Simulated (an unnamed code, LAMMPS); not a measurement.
# Settings and their price: water on Au(110) at 300 K (87 atoms)

The cell holds 87 atoms: 36 Au, 17 O and 34 H. Cell: a = 12.240 Å, b = 8.655 Å, c = 20.442 Å, α = 90.0°, β = 90.0°, γ = 90.0°. It derives from Au (Au(110), 4 layers of 3 x 3 atoms, a = 4.08 A). 17 H2O placed at random, at 0.997 g/cm³, on a fixed slab of Au(110), 4 layers of 3 x 3 atoms, a = 4.08 Å, under 10 Å of vacuum; overlaps pushed apart, then 10 ps at 400 K with 12-6 metals of Heinz, Vaia, Farmer and Naik (J. Phys. Chem. C 112, 17281 (2008)); SPC/E water (Berendsen, Grigera and Straatsma, J. Phys. Chem. 91, 6269 (1987)). Snapshot after 20 ps at 300 K and fixed volume. Regions: solid, 36 atoms (36 Au); liquid, 51 atoms (17 O and 34 H). Vacuum lies along c.

Geometry: as built.

Reference run: Kohn-Sham DFT, PBE+D3(BJ), PAW (set soft_2, large core), plane waves (unnamed code), cutoff 420 eV, k-mesh 1×2×1, gaussian smearing of 0.05 eV.

```
r.m.s. force component                           : 0.4301 eV/Å
spacing of highest filled and lowest empty level : 0.0217 eV
SCF cycles                                       : 21
time                                             : 1.9 min on 4 threads of Arm Neoverse V2, shared host
```

Variants, in no order:
A. cutoff 350 eV
B. cutoff 500 eV
C. small-core PAW
D. Γ point alone

Q: Order the variants from the smallest to the largest r.m.s. change of the forces.

C, B, A, D.

```csv
variant,"Δ force, r.m.s. (meV/Å)",share of r.m.s. force (%)
C. small-core PAW,2.01,0.467
B. cutoff 500 eV,4.43,1.03
A. cutoff 350 eV,7.39,1.72
D. Γ point alone,93.2,21.7
```

The slab bears a dipole and has periodic images along its normal, so a spurious field crosses the vacuum.

[Logs are printed without paths, hosts, clocks, repeated set-up lines and the standing remarks that a program may print on its own settings, such as how far it seeks lower states.]

[Hosts, paths, dates, database ids (printed as entryN), source tags and the programs' standing remarks are cut or masked in the printed files.]
